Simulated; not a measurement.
# The substitutional impurity I_O in CaO (Fm-3m) at charge −1, part 2 of 2

Aim: the structure, spin and electronic states of I_O in CaO (Fm-3m) with charge −1. The model is a cell of 54 host atoms with 1 O taken out and 1 I put in.

Plane-wave PAW DFT, r2SCAN; relaxation and single points of a defect supercell at fixed charge in a uniform background.

So far: The starting structure; Relaxation, r2SCAN.

### Step 3. Single point on the relaxed structure

Level of this step: plane-wave PAW DFT, r2SCAN; single point of a charged defect supercell on the structure relaxed with r2SCAN; PAW set soft_1.

Defect states can disperse in a cell of this size, so the energy is taken again at a 2×2×2 shifted mesh, on the relaxed structure. This run also reports how far each state near the gap is spread.

The sampling is now a 2×2×2 shifted mesh.

qm1.point/input.yaml

```yaml
crystal:
  checkpoint: "../qm1.relax.run"
  host: checkpoint
total_charge: -1
basis:
  ecutwfc: 500
  xc_grid: 2
hamiltonian:
  xc: r2scan
  pseudopotentials: { kind: paw, paw: { folder: soft_1 } }
kpoints:
  mp_grid: { grid: [2, 2, 2], shift: [0.5, 0.5, 0.5] }
scf:
  occupations: { method: fermi_dirac, width: 0.01 }
  max_iter: 60
output:
  forces: true
  eigenvalues: true
  charged_corrections:
    epsilon: 3.85
    static_epsilon: 16.67
    defect_position: [0.5, 0.5, 0.5]
  eigenstates: { localisation: true }
  populations: true
  band_densities: [{ bands: [v1, v1] }, { bands: [c1, c1] }]
  write_density: true
  write_potential: true
  volumetric_format: npy
  elf: true
checkpoint:
  read: "../qm1.relax.run"
  write: "../qm1.point.run"
  compress: false
  write_wavefunctions: false
  write_every: 100000
```

Started as:

```sh
$ dft run input.yaml --threads 4 --pin off --max-ram 15073MiB --backend cpu --events-out ev --progress --plain --runs-dir out
```

Numbers of over 12 decimals in the logs are rounded to 6 here.

The program printed:

```text
[...]
crystal.checkpoint: the structure is that of <dir>, a `relax` run, at its step 16: its result, under r2scan at a charge of -1 e; 54 atoms read, 0 with a starting moment; crystal.structure_sha256 for this input is
[...]
Crystal: 54 atoms, lattice volume = 744.345 Å³
Basis set: ecut = 500 eV, 18883 PW (Γ), exchange–correlation on 150×150×150 points (8 copies of the dense FFT grid, shifted against one another)
Bands: 276, of which v1, the nominal top of the filled ones, is band 222 counted from 1 (221 counted from 0)
Symmetry: 1 space group operations
[...]
k-points: 4 of 8 (time reversal used)
[...]
Stability of the state it starts from, as read at its close in the unpolarized treatment: not read negative (Ritz values of 1 − χ₀K, real part plus size of imaginary part, from 1.1 to 1.6, by its mixing steps under no symmetry)
[...]
SCF iter   7: F=-71580.715120 eV  HF=-71580.715120 eV  |F-HF|=2.86e-8  |Δ(HF+E_count)|=   2.89e-7  Δρ=2.81e-6  dr2=3.38e-8  dr2_τ=5.92e-9  ethr=2.25e-11  ⟨swp⟩=23.8  Hψ=10890  notcnv=0
SCF 1 converged in 7 iterations: F = -71580.715120 eV  dr2 = 3.38e-8
[...]
SCF converged after 7 iterations
Free energy (F): -71580.715120 eV
[...]
Internal energy: -71580.712682 eV  (E = F + TS)
E sigma→0 (E₀):  -71580.713901 eV
Entropy (-TS):   -0.002438 eV (-0.045 meV/atom)
Fermi energy:    12.384496 eV
[...]
--- Forces (eV/Å), atoms counted from 1 ---
  atom   1  Ca    -0.00037749     0.00159188    -0.00230001
  atom   2  O     -0.00140232    -0.00477522     0.00230826
  [... 25 atoms left out ...]
  atom  28  I     -0.00536493     0.00368841     0.00378104
  atom  29  Ca    -0.12103771     0.04445262     0.07284629
  [... 2 atoms left out ...]
  atom  32  O     -0.00729712    -0.01480722     0.02381440
  atom  33  Ca     0.05317807     0.06558717    -0.12159750
  [... 1 atom left out ...]
  atom  35  Ca    -0.06853156    -0.05782941     0.11754114
  [... 4 atoms left out ...]
  atom  40  O     -0.02263945     0.02135144    -0.00113407
  [... 4 atoms left out ...]
  atom  45  Ca     0.07627365    -0.11494784     0.04606846
  atom  46  O     -0.06475170     0.07334734    -0.02573463
  atom  47  Ca     0.10975891    -0.07448193    -0.04792854
  [... 3 atoms left out ...]
  atom  51  Ca    -0.04663877     0.12341300    -0.07833551
  [... 3 atoms left out ...]
  max |Σ_I F_I| component: 3.03e-2 eV/Å
--- Charged-cell corrections in eV (Makov–Payne, q = -1.000 e, ε = 3.850 of the electrons, 16.670 with the ions) ---
[...]
E_corr1          = +0.595995  (monopole, q²α_M/2εL)
  F Makov-Payne    = n/a  (the rows are of the electrons' constant alone; dft place-levels tells what screens the charge)
[...]
--- Band table (eV) ---
[...]
[... further k-points left out ...]
--- Löwdin populations: 54 sites ---
  site symbol       q [e]
     0     Ca      8.3192
     1      O      7.3641
  [... 25 atoms left out ...]
    27      I     17.5311
    28     Ca      8.3330
  [... 2 atoms left out ...]
    31      O      7.3659
    32     Ca      8.3329
  [... 1 atom left out ...]
    34     Ca      8.3329
  [... 4 atoms left out ...]
    39      O      7.3659
  [... 4 atoms left out ...]
    44     Ca      8.3329
    45      O      7.3636
    46     Ca      8.3329
  [... 3 atoms left out ...]
    50     Ca      8.3329
  [... 3 atoms left out ...]
  spilling = 0.022347 (of n_electrons = 444.000000)
--- Band densities, each state counted as filled ---
  window                                       electrons  max residual (eV)  cut levels
  bands: [v1, v1]                               2.000000             2.9e-9           0
  bands: [c1, c1]                               2.000000             2.6e-4           0
```

Run time: 2.2 min. Hardware: 4 threads of Intel Xeon Platinum 8259CL at 2.50GHz (Skylake/Cascade Lake), shared host; peak memory 4.8 GiB.

Under r2SCAN at a 2×2×2 shifted mesh the largest force component on this structure is 0.12 eV/Å, so it isn't at rest in these settings.

From eigenstates.tsv, first k-point; energies on the run's zero. The participation number counts the atoms that a state is spread over, of 54; bands count from 0.

```tsv
spin	band	energy (eV)	occupation	participation	largest share on	share
both	216	7.517	2.00	25.8	O2	0.07
both	217	7.534	2.00	24.5	O16	0.07
both	218	7.657	2.00	27.3	O22	0.05
both	219	7.804	2.00	28.1	O44	0.05
both	220	7.807	2.00	27.8	O16	0.06
both	221	12.358	1.87	44.8	Ca51	0.03
both	222	12.411	0.13	45.4	Ca29	0.03
both	223	12.512	0.00	42.2	I28	0.05
both	224	12.812	0.00	43.4	Ca51	0.04
both	225	12.842	0.00	43.7	Ca45	0.04
both	226	13.124	0.00	43.8	Ca25	0.03
```

Under r2SCAN at the first k-point of a 2×2×2 shifted mesh, the highest filled state is spread over 45 of 54 atoms, and the lowest empty one, 0.05 eV above it, is spread over 45 of 54 atoms.

Valence electrons by atom (Löwdin), nearest atoms first, with the excess over far atoms of the same element, which can also hold differences between inequivalent host sites (the log counts sites from 0):

```tsv
atom	distance from the centre (Å)	electrons	excess
I28	0.00	17.531	-
Ca47	2.71	8.333	0.001
Ca51	2.71	8.333	0.001
Ca35	2.71	8.333	0.001
Ca45	2.71	8.333	0.001
Ca33	2.71	8.333	0.001
Ca29	2.71	8.333	0.001
O40	3.41	7.366	-0.003
```

Smooth density of the highest filled band in the ac plane at fractional y = 0.500, through the centre, with atoms of O and I within 0.45 Å of it.

Values in units of 1e-3 Å⁻³, 13 rows by 16 columns, each cell a mean:
```
2.6 1.6 1.3 3.1 5.2 3.4 1.3 1.4 2.2 3.1 2.9 1.5 0.9 1.4 2.5 3.3
1.6 1.0 1.5 1.7 2.8 3.0 1.1 1.3 2.2 1.5 2.2 1.4 0.9 1.4 1.0 1.8
3.1 2.0 1.8 0.9 0.8 2.0 1.5 1.3 2.4 1.1 1.9 2.0 1.0 1.3 0.6 1.6
4.5 4.7 2.0 0.9 1.5 3.0 3.9 2.6 1.2 1.0 2.1 3.4 2.4 1.2 0.9 1.7
2.2 2.7 2.1 2.1 3.3 3.7 3.8 3.8 3.1 2.6 2.2 1.9 1.8 1.8 2.3 2.2
1.7 0.9 0.9 1.1 2.9 4.1 2.4 1.3 1.8 2.9 2.8 1.2 0.7 1.3 1.9 2.8
2.4 1.6 2.7 2.2 1.1 3.0 2.7 1.5 1.9 1.8 3.6 2.1 1.3 3.0 1.6 1.9
3.0 2.4 1.3 1.1 1.0 2.1 3.0 2.6 1.9 2.4 4.3 4.5 2.4 1.1 0.9 1.5
2.3 2.5 1.9 2.2 2.6 2.1 2.2 2.6 3.7 4.7 4.1 3.6 3.2 2.2 2.0 2.0
1.4 1.0 1.1 1.5 3.1 2.5 1.0 0.8 1.5 3.7 4.1 1.9 0.8 0.9 1.7 2.4
1.6 0.7 1.7 1.1 1.3 2.0 1.0 1.8 2.6 1.2 2.5 1.6 0.6 1.5 0.9 1.6
2.7 1.7 1.0 0.6 0.8 2.0 2.3 1.8 1.6 0.8 1.7 2.2 1.1 1.1 0.9 1.7
3.3 2.6 1.7 2.0 2.2 2.0 2.6 2.6 2.0 1.8 1.9 2.3 2.0 1.7 2.0 2.6
```
Columns run along a (10.2 Å), rows up along c (10.2 Å). Atoms in or near the plane, at fractional coordinates: O at (0.16, 0.17), O at (0.16, 0.50), O at (0.16, 0.84), O at (0.50, 0.16), I at (0.50, 0.50), O at (0.50, 0.84), O at (0.84, 0.16), O at (0.83, 0.50), O at (0.83, 0.83).

Smooth density of the lowest empty band in the ac plane at fractional y = 0.500, through the centre, with atoms of O and I within 0.45 Å of it.

Ten steps, logarithmic in the rise over the least value, from '_' (0.39 × 1e-3 Å⁻³) to '@' (8.92 × 1e-3 Å⁻³), each cell a mean:
```
**++++++++**##%%%%##**====++**######**++++++++++++++******
++++++++++++##%%%%%%##++....==++**####**++======--==++****
++==++%%%%**++**%%%%##++--++**++++******++++**##++::==++**
**++++##@@@@##++**##**==..**%%##++++******++**%%%%**::==**
####**++%%@@@@++++**##**====##%%**++++****++====%%%%++--**
##%%##**++****++==**##%%##++++++++==**######++--++**++--**
##%%%%%%**++====++**%%%%%%##**==----++##%%%%##**++++====++
####%%%%##****########%%@@%%##**==--==**######********++**
++**********##%%%%%%####%%%%%%##++----==++****++****####**
++--------==**%%%%%%%%##********==--------========**######
**==..++**====**%%%%%%##====::==--==++++==--==++++++**####
##++==**%%%%**++**##%%##====****::**####**++++##%%##++++##
####++++##%%##====******====**++__**%%%%%%**++**##**----**
**####**++++++==::--====--====--++**%%%%%%%%**==--==::__==
**####**++++++++==------==++##%%######%%%%%%##**==++++====
++************##****==--==**##%%%%%%%%########******####**
**++++++++**####%%##**==--==**##%%%%%%##****++++++##%%%%##
**====++++==++##%%##**++--==++**##%%%%##**========**##%%%%
**====##%%++--++**##**++==++**++++**####++==**####++**####
**++--**%%%%++==++****++==**%%##====++**++==**@@@@##++++**
++++==--++%%%%++++******++**####++==++******++##%%%%**--==
++**++==::==++====**####**++++--::==**##%%##**++++**++--==
******++++========++**######**==..--++##%%%%##**++----==++
************####********######****++++**########**++++++**
```
Columns run along a (10.2 Å), rows up along c (10.2 Å). Atoms in or near the plane, at fractional coordinates: O at (0.16, 0.17), O at (0.16, 0.50), O at (0.16, 0.84), O at (0.50, 0.16), I at (0.50, 0.50), O at (0.50, 0.84), O at (0.84, 0.16), O at (0.83, 0.50), O at (0.83, 0.83).

ELF in the ac plane at fractional y = 0.500, through the centre, with atoms of O and I within 0.45 Å of it. It is the smooth field of the valence electrons, not physical close to the nuclei.

Ten even steps from '0' (0.03) to '9' (0.81), each cell a mean:
```
02343100000244200000134310000
15898630002689862000379974000
15999984002799997200389999510
04896698301599579720279759950
01598799610279879940048978972
00158999610026999951003799973
00003576300001357630000256752
00000011002443111100000001110
02332100026888851000134310000
15898620048876787300379984100
16999983038853358830389999610
04996698216852434872179858951
01698799513784323785138978983
00159999610388644787103799983
00003677410026888886100256752
00000011100001367763000001110
02343100000233111210023310000
15898630002688751000268874100
15999984002799997200389999510
04896698301698579620279858951
01598799610279779840048978983
00158999610027999850003899983
00003576410001467630000257762
00000011000000011100000001110
```
Columns run along a (10.2 Å), rows up along c (10.2 Å). Atoms in or near the plane, at fractional coordinates: O at (0.16, 0.17), O at (0.16, 0.50), O at (0.16, 0.84), O at (0.50, 0.16), I at (0.50, 0.50), O at (0.50, 0.84), O at (0.84, 0.16), O at (0.83, 0.50), O at (0.83, 0.83).

From the caveats of place-levels on the r2SCAN run of this state at a 2×2×2 shifted mesh, each cut to its opening words:

- charge −1: it parts from the run at its places by a charge that spreads by about 3.6 Å along one vector (1.4 Å or more is wide), by its potential at epsilon 3.85, taken [...]
- charge −1: a band-filling correction moves a carrier to the host's band edge, which changes its energy by -0.105 eV
- charge −1: its alignment with the host at atomic sites is doubtful: the cell is too small to show whether the defect's potential has decayed: take a larger one
- charge −1: the host's ions (past the first shell or, of a walk that freed a part, those that it held) aren't shown at rest: they stand up to 0.085 Å off their sites, 0.93 [...]

### Step 4. Results

```
charge                                                                 : −1
total moment                                                           : none, the run has no spin polarisation
energy gained in the first finished relaxation of this state as set up : 7.05 eV, from the randomly displaced start
largest displacement from the ideal sites                              : 0.31 Å
neighbours of I28                                                      : Ca 2.71, Ca 2.71, Ca 2.71, Ca 2.71, Ca 2.71, Ca 2.71 Å
move of I28 off its site                                               : 0.00 Å
highest filled state at the first k-point                              : spread over 45 of 54 atoms
lowest empty state at the first k-point                                : 0.05 eV above it, spread over 45 of 54 atoms
```

In words: At charge −1 the cell relaxes by 7.05 eV from its start (a figure that depends in part on that start) in its first finished relaxation; after the last one (r2SCAN) atoms stand up to 0.31 Å from the ideal sites; at the first k-point the highest filled state is spread over 45 of 54 atoms and the lowest empty one lies 0.05 eV above it. place-levels (r2SCAN) holds charge −1 at 0 μB (lowest) and 2 μB (0.34 eV over the lowest), and puts (0/−1) at 4.24 eV (with band filling) above the valence top, with a gap of 4.20 eV. The energy fell by 7.046 eV from the randomly displaced start; against the sites as typed, Ca51 ends farthest off, by 0.31 Å, once the mean shift is taken out. Against a neutral run at the same places, place-levels reads the difference in charge as wide (3.60 Å where it is widest against the cell, wide from 1.44 Å); the carrier so read can be that of either run. Under r2SCAN at a 2×2×2 shifted mesh, the place-levels run that reads this state adds a band-filling term of -0.10 eV, which it does where it finds carriers beyond a band edge of the host. Limits: r2SCAN makes the gap too small and tends to spread out bound carriers; spin–orbit coupling, which can matter with heavy atoms, is left out; force components of up to 0.12 eV/Å remain in a run at the final settings.

[Logs are printed without paths, hosts, clocks, repeated set-up lines and the standing remarks that a program may print on its own settings, such as how far it seeks lower states.]

[Hosts, paths, dates, database ids (printed as entryN), source tags and the programs' standing remarks are cut or masked in the printed files.]

[A defect's name tells the site on which it was built; relaxed atoms can leave that site.]

[For some hosts the program warned that the k-mesh of the response run may be too coarse for force constants and the static dielectric constant; such warnings are not shown here.]
